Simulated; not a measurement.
# Polarisability and absorbance of two-dimensional MnH2O2 (model structure), part 2 of 2

A sheet has no bulk dielectric constant, so the results for MnH2O2 (model structure) are given per area. The cell was made here by substitution or stacking, whether or not such a phase is known.

DFT, PBE+U, plane-wave PAW, default files, scalar-relativistic, independent-particle optical response without local fields.

So far: The structure; Relaxation.

## 3. Ground state and bands

The self-consistent density comes first; it also tells whether there is a gap, which decides the occupations and the need for a Drude term.

This step: DFT, PBE+U, plane-wave PAW, default files, scalar-relativistic, ground state.

The cell differs from the one that the last finished run ended in (c 31.699 → 19.070 Å).

Contents of input.yaml:

```yaml
crystal:
  lattice:
    - [3.3904999965, -0.0060245319, 0.0]
    - [1.7012770313, 2.9327773498, 0.0]
    - [0.0, 0.0, 19.07]
  atoms:
    - { symbol: Mn, position: [0.2963448491, 0.3618093629, 0.5], spin: 4.0 }
    - { symbol: O, position: [-0.0369655249, 0.0284981988, 0.5560172469] }
    - { symbol: O, position: [0.6296560132, 0.6951197369, 0.4439827531] }
    - { symbol: H, position: [0.9629762406, 0.02847026, 0.6067116715] }
    - { symbol: H, position: [0.629683952, 0.6951779714, 0.3932883285] }
magnetization:
  spin_polarized: true
kpoints:
  mp_grid: { grid: [9, 9, 1] }
  band_path:
    path:
      - [0.0, 0.0, 0.0]
      - [0.33328022, -0.33328022, 0.0]
      - [0.66671978, 0.33328022, 0.0]
      - [0.5, 0.5, 0.0]
      - [0.0, 0.0, 0.0]
    npoints: 15
scf:
  occupations: { method: fermi_dirac, width: 0.05 }
  n_extra_bands: 11
hamiltonian:
  xc: pbe
  pseudopotentials: { kind: paw }
  hubbard: [{ species: Mn, l: d, u_eff: 3.9 }]
output:
  forces: true
  stress: true
  populations: true
  write_bands: true
  write_density: true
  write_potential: true
  elf: true
  volumetric_format: npy
```

Command:

```
dft run input.yaml --threads 4 --pin off --max-ram 8192MiB --backend cpu --events-out ev --progress --plain --runs-dir out
```

Numbers of over 12 decimals in the logs are rounded to 6 here.

Output:

```text
[...]
Crystal: 5 atoms, lattice volume = 189.820 Å³
Basis set: ecut = 420 eV, 3723 PW (Γ), exchange–correlation on 48×48×256 points (8 copies of the dense FFT grid, shifted against one another)
Bands: 26, of which v1, the nominal top of the filled ones, is band 15 counted from 1 (14 counted from 0)
Symmetry: 2 space group operations
[...]
k-points: 25 of 81 (time reversal used)
[...]
Starting moments: Σ|m| = 4 μB on 1 of 5 sites
[...]
SCF iter   1: F=—  HF=-5068.304686 eV  |F-HF|=—  |Δ(HF+E_count)|=         —  Δρ=5.01e-2 (↑5.01e-2 ↓4.35e-2)  dr2=1.22e1  dr2_m=1.31e0  M=5.000 μB ∫|m|=5.000 μB  β_m=1.00  ethr=3.10e-3  ⟨swp⟩=6.7  Hψ=6705  notcnv=0  defer=13
[...]
SCF iter  13: F=-5065.388488 eV  HF=-5065.388488 eV  |F-HF|=8.94e-10  |Δ(HF+E_count)|=   3.90e-7  Δρ=8.69e-7 (↑8.69e-7 ↓5.55e-7)  dr2=1.17e-9  dr2_m=4.61e-10  M=5.000 μB ∫|m|=5.000 μB  ethr=3.45e-10  ⟨swp⟩=8.0  Hψ=7682  notcnv=0
SCF 1 converged in 13 iterations: F = -5065.388488 eV  dr2 = 1.17e-9
[...]
WARN: The output density's exchange-correlation potential varies sharply where the density is thin. Do not read a vacuum level from v_tot or v_xc, or from such a field of the output density. On a cell that repeats whose density bears no net charge and no dipole along the vacuum's axis use v_es (v_loc + v_h of the components); under efield.dipole_correction with no amplitude use v_es + v_field, which holds any externa [...]
NSCF: frozen V_eff on 61 k-points
SCF converged after 13 iterations
Magnetization: 5.0000 μB (17.0000 up, 12.0000 down)
Absolute magnetization: 5.0002 μB (∫|ρ↑−ρ↓|, with the PAW one-centre terms)
[...]
Per-site moments (μB) at R_I (Å): [(4.313537, 0.919795), (0.024087, 0.398781), (0.024087, 0.398781), (0.00307289, 0.398781), (0.00307289, 0.398781)]
Free energy (F): -5065.388488 eV
[...]
Internal energy: -5065.388488 eV  (E = F + TS)
E sigma→0 (E₀):  -5065.388488 eV
Entropy (-TS):   -0.000000 eV (-0.000 meV/atom)
Fermi energy:    -0.186181 eV
[...]
--- Forces (eV/Å), atoms counted from 1 ---
  atom   1  Mn     0.00000144    -0.00000251     0.00000000
  atom   2  O     -0.00009004    -0.00001021     0.00002100
  atom   3  O      0.00005414     0.00007266    -0.00002100
  atom   4  H      0.00005211    -0.00000986     0.00021352
  atom   5  H     -0.00001771    -0.00004999    -0.00021352
  max |Σ_I F_I| component: 9.08e-8 eV/Å
--- Stress (GPa, compression-positive) ---
        0.011331      -0.002293      -0.000013
       -0.002293       0.014002      -0.000008
       -0.000013      -0.000008       0.002108
  P = ⅓ Tr σ = 0.0091 GPa (0.091 kbar)
--- Band table (eV; the first three rows and the last of 50) ---
  k-point 0 ↑: bands = [... 11 lower, -4.2770, -4.0222, -3.0138, -3.0129, -0.9975, -0.9971, 0.5404, 1.1984, ... 7 higher]
  k-point 1 ↑: bands = [... 11 lower, -4.3785, -4.0781, -3.1524, -2.9645, -1.2895, -1.0494, 0.8817, 1.4385, ... 7 higher]
  k-point 2 ↑: bands = [... 11 lower, -4.5325, -4.1660, -3.3085, -2.9765, -1.8854, -1.1343, 1.6897, 2.0597, ... 7 higher]
  k-point 24 ↓: bands = [... 11 lower, -3.5235, 3.4891, 4.1471, 4.2933, 4.3840, 4.6325, 5.0764, 5.3589, ... 7 higher]
Occupation matrices written to <dir>
--- Löwdin populations: 5 sites ---
  site symbol       q [e]    m [muB]
     0     Mn     13.6441     4.7961
     1      O      6.9462     0.0806
     2      O      6.9462     0.0806
     3      H      0.6189     0.0079
     4      H      0.6189     0.0079
  spilling = 0.007777 (of n_electrons = 29.000000)
```

Run time: 9.9 s. Hardware: 4 threads of Intel Xeon Platinum 8488C (Sapphire Rapids), shared host; peak memory 0.83 GiB.

The column dr2 measures how far the density is from self-consistency, as an energy; F and HF (Harris–Foulkes) agree once it is small.

Numbers from this step:

* free energy: -5065.3885 eV
* Fermi energy: -0.1862 eV
* gap by band count: 1.538 eV
* magnetization: 5.000 μB
* absolute magnetization: 5.000 μB
* site moments: 4.314, 0.02409, 0.02409, 0.003073, 0.003073 μB
* electrons: 29
* symmetry operations: 2
* gap on the path: 1.538 eV

There is a gap, 1.54 eV on the path, so no carriers' term is needed.

Both spins together. The electronic bands at the labelled points (eV, zero at the Fermi level; v1 is the highest filled band, c1 the lowest empty one):

```
          point     v4     v3     v2     v1    c1    c2    c3    c4
              Γ  -2.70  -2.70  -0.81  -0.81  0.73  1.00  1.39  1.50
0.53 of the way  -3.12  -2.87  -1.74  -1.31  2.73  2.79  2.86  2.94
              X  -3.51  -3.50  -1.78  -1.78  4.09  4.25  4.25  4.83
0.47 of the way  -3.39  -3.29  -2.37  -0.94  3.57  4.36  4.49  4.49
             A1  -3.51  -3.50  -1.78  -1.78  4.09  4.25  4.25  4.83
0.47 of the way  -3.40  -3.33  -2.08  -1.34  3.82  4.29  4.39  4.68
              Y  -3.40  -3.29  -2.38  -0.93  3.57  4.36  4.48  4.48
0.47 of the way  -3.00  -2.86  -1.93  -0.96  2.27  2.40  2.52  2.59
              Γ  -2.70  -2.70  -0.81  -0.81  0.73  1.00  1.39  1.50
```

Spin density in the ca plane at fractional y = 0.028, with atoms of O and H within 0.2 Å of it.

Values in e/Å³, 5 rows by 16 columns, each cell a mean:
```
0.00 0.00 0.00 0.00 0.00 0.00 0.00 0.00 0.00 0.01 0.04 0.01 0.00 0.00 0.00 0.00
0.00 0.00 0.00 0.00 0.00 0.00 0.00 0.00 0.01 0.05 0.02 0.00 0.00 0.00 0.00 0.00
0.00 0.00 0.00 0.00 0.00 0.00 0.00 0.00 0.01 0.12 0.06 0.00 0.00 0.00 0.00 0.00
0.00 0.00 0.00 0.00 0.00 0.00 0.00 0.00 0.01 0.06 0.02 0.00 0.00 0.00 0.00 0.00
0.00 0.00 0.00 0.00 0.00 0.00 0.00 0.00 0.00 0.01 0.03 0.01 0.00 0.00 0.00 0.00
```
Atoms in or near the plane, at fractional coordinates: O at (0.56, 0.96), H at (0.61, 0.96).

ELF of down spins in the ca plane at fractional y = 0.028, with atoms of O and H within 0.2 Å of it. It is the smooth field of the valence electrons, not physical close to the nuclei.

Ten even steps from '0' (0.00) to '9' (0.96), each cell a mean:
```
00000000000000000000000168558998410000000000
00000000000000000000110158887775200000000000
00000000000000000012331015764321000000000000
00000000000000000124662001331000000000000000
00000000000000001234762000000000000000000000
00000000000000000124662001221000000000000000
00000000000000000012441015764321000000000000
00000000000000000000110048887764200000000000
00000000000000000000000168658998400000000000
```
Atoms in or near the plane, at fractional coordinates: O at (0.56, 0.96), H at (0.61, 0.96).

## 4. Spectrum

The spectrum is a sum over vertical transitions between filled and empty bands at the fixed density, so many empty bands are needed.

This step: DFT, PBE+U, plane-wave PAW, default files, scalar-relativistic, independent-particle optical response without local fields.

input.yaml, the sections that differ from step 3:

```yaml
kpoints:
  mp_grid: { grid: [9, 9, 1] }
scf:
  occupations: { method: gaussian, width: 0.02 }
output:
  optics:
    e_range: [0, 12]
    de: 0.05
    sigma: 0.1
    nscf_kmesh: { grid: [12, 12, 1] }
    bands: { spectra_wanted_up_to: 12 }
# crystal, magnetization, hamiltonian: as in step 3
```

Output:

```text
[...]
Crystal: 5 atoms, lattice volume = 189.820 Å³
Basis set: ecut = 420 eV, 3723 PW (Γ)
Bands: 22, of which v1, the nominal top of the filled ones, is band 15 counted from 1 (14 counted from 0)
Symmetry: 2 space group operations
[...]
k-points: 25 of 81 (time reversal used)
[...]
Starting moments: Σ|m| = 4 μB on 1 of 5 sites
[...]
SCF iter   1: F=—  HF=-5068.305068 eV  |F-HF|=—  |Δ(HF+E_count)|=         —  Δρ=5.02e-2 (↑5.02e-2 ↓4.35e-2)  dr2=1.22e1  dr2_m=1.31e0  M=5.000 μB ∫|m|=5.000 μB  β_m=1.00  ethr=3.10e-3  ⟨swp⟩=7.7  Hψ=6016  notcnv=0
[...]
SCF iter  15: F=-5065.388558 eV  HF=-5065.388558 eV  |F-HF|=3.64e-12  |Δ(HF+E_count)|=  1.03e-10  Δρ=4.35e-8 (↑4.25e-8 ↓4.35e-8)  dr2=8.08e-13  dr2_m=2.83e-12  M=5.000 μB ∫|m|=5.000 μB  ethr=1.00e-12  ⟨swp⟩=11.1  Hψ=5067  notcnv=0
SCF 1 converged in 15 iterations: F = -5065.388558 eV  dr2 = 8.08e-13
[...]
output.optics: what the bands over the 48 summed would add to eps1, eps2 and the energy-loss function is held between a lower and an upper bound (9 Lanczos steps). eps1, eps2 and their loss function (loss_summed_bands) are given on every row as the summed bands alone make them. Along an axis, on a row where the two bounds hold the loss function to about 1 % of the greater of itself and 0.5 % of |1/eps|, its cell (loss_completed) is given, with the completed eps1 and eps2 that it is formed of (a cell that is left empty reads nan in the table and null in the record). The two bounds hold it so along every axis on all 241 rows up to 12.000 eV. [rest of the remark cut]
SCF converged after 15 iterations
Magnetization: 5.0000 μB (17.0000 up, 12.0000 down)
Absolute magnetization: 5.0002 μB (∫|ρ↑−ρ↓|, with the PAW one-centre terms)
[...]
Per-site moments (μB) at R_I (Å): [(4.313539, 0.919795), (0.024089, 0.398781), (0.024089, 0.398781), (0.00307218, 0.398781), (0.00307218, 0.398781)]
Free energy (F): -5065.388558 eV
[...]
Internal energy: -5065.388558 eV  (E = F + TS)
E sigma→0 (E₀):  -5065.388558 eV
Fermi energy:    -0.228147 eV
[...]
--- Band table (eV; the first three rows and the last of 50) ---
  k-point 0 ↑: bands = [... 11 lower, -4.2770, -4.0223, -3.0139, -3.0129, -0.9975, -0.9971, 0.5408, 1.2000, ... 3 higher]
  k-point 1 ↑: bands = [... 11 lower, -4.3786, -4.0782, -3.1525, -2.9646, -1.2896, -1.0495, 0.8822, 1.4402, ... 3 higher]
  k-point 2 ↑: bands = [... 11 lower, -4.5325, -4.1661, -3.3085, -2.9765, -1.8855, -1.1343, 1.6904, 2.0613, ... 3 higher]
  k-point 24 ↓: bands = [... 11 lower, -3.5236, 3.4890, 4.1471, 4.2934, 4.3841, 4.6327, 5.0767, 5.3594, ... 3 higher]
Occupation matrices written to <dir>
```

Elapsed: 36 s, on 4 threads; peak memory 1.7 GiB; 2.3 min of CPU time.

Read-outs, printed or worked out from the files:

```
site moments                                          : 4.314, 0.02409, 0.02409, 0.003072, 0.003072 μB
static polarisability along x                         : 0.8887 Å
onset (0.5 % absorbance, or the direct gap if higher) : 3.488 eV
least direct gap on the mesh                          : 1.538 eV
bands summed                                          : 48
spectra valid up to                                   : 16.76 eV
program's estimate of the k-sum error in Im epsilon   : 0.13 %
electrons in the f-sum                                : 10.07
```

The absorbance of the free sheet, E ∥ x or y has structure finer than the step of the table below, so its rows give means over 0.5 eV, whole bins alone (the curve runs from 0 to 12 eV). Peaks (eV: height): 8.25: 5.65, 8.70: 6.00, 9.95: 3.93.

Absorbance of the free sheet, E ∥ x or y against photon energy; means over each step:

photon energy (eV), absorbance of the free sheet, E ∥ x or y (%) and a bar:
```
      1.0       0.00 
      1.5       0.01 
      2.0       0.13 #
      2.5       0.42 ##
      3.0       0.34 ##
      3.5       0.74 ####
      4.0       1.45 ########
      4.5       1.15 ######
      5.0       1.06 ######
      5.5       1.40 ########
      6.0       1.48 ########
      6.5       2.59 ##############
      7.0       3.73 #####################
      7.5       4.18 #######################
      8.0       5.17 ############################
      8.5       4.96 ###########################
      9.0       5.46 ##############################
      9.5       3.56 ####################
     10.0       3.58 ####################
     10.5       3.41 ###################
     11.0       4.81 ##########################
     11.5       5.43 ##############################
```

The Im polarisability per area, E ∥ x or y has structure finer than the step of the table below, so its rows give means over 0.5 eV, whole bins alone (the curve runs from 0 to 12 eV). Peaks (eV: height): 2.30: 0.313, 3.80: 0.660, 6.80: 0.988, 8.20: 1.15, 8.70: 1.15.

Table of Im polarisability per area, E ∥ x or y by photon energy; means over each step:

```
photon energy (eV)  Im polarisability per area, E ∥ x or y (Å)
               1.0                                           0
               1.5                                      0.0112
               2.0                                      0.0983
               2.5                                       0.266
               3.0                                       0.180
               3.5                                       0.327
               4.0                                       0.580
               4.5                                       0.406
               5.0                                       0.335
               5.5                                       0.406
               6.0                                       0.393
               6.5                                       0.642
               7.0                                       0.872
               7.5                                       0.913
               8.0                                        1.07
               8.5                                       0.967
               9.0                                        1.01
               9.5                                       0.612
              10.0                                       0.584
              10.5                                       0.528
              11.0                                       0.722
              11.5                                       0.784
```

The Re polarisability per area, E ∥ x or y by photon energy:

```
photon energy (eV)  Re polarisability per area, E ∥ x or y (Å)
               0.0                                       0.889
               0.5                                       0.896
               1.0                                       0.919
               1.5                                       0.983
               2.0                                        1.07
               2.5                                       0.947
               3.0                                       0.960
               3.5                                        1.28
               4.0                                       0.857
               4.5                                       0.744
               5.0                                       0.867
               5.5                                       0.815
               6.0                                       0.953
               6.5                                        1.12
               7.0                                       0.844
               7.5                                       0.802
               8.0                                       0.663
               8.5                                       0.466
               9.0                                       0.187
               9.5                                       0.102
              10.0                                       0.221
              10.5                                       0.456
              11.0                                       0.443
              11.5                                       0.475
              12.0                                       0.202
```

## 5. Results

| Quantity | Value |
| --- | --- |
| gap on the path | 1.54 eV |
| static polarisability along x | 0.889 Å |
| onset (0.5 % absorbance, or the direct gap if higher) | 3.49 eV |

What this shows: At this level (PBE+U, independent particles) the MnH2O2 sheet has a static in-plane polarisability of 0.89 Å and absorbs 0.4 % of green light at normal incidence. The absorbance passes 0.5 % only at 3.49 eV, 1.95 eV above the least direct gap: the lowest transitions are weak or forbidden for this polarisation, or few states take part. Excitons and phonon-assisted transitions are missing, and so are local fields. In the base run ε includes the program's bounded estimate of what the bands above those summed add. The magnetic state comes from one start and need not be the lowest. In the base run the cell is 19.1 Å high, and the in-plane polarisability is (ε − 1) times that height over 4π; a run in another cell uses its own height.

[Logs are printed without paths, hosts, clocks, repeated set-up lines and the standing remarks that a program may print on its own settings, such as how far it seeks lower states.]

[Hosts, paths, dates, database ids (printed as entryN), source tags and the programs' standing remarks are cut or masked in the printed files.]
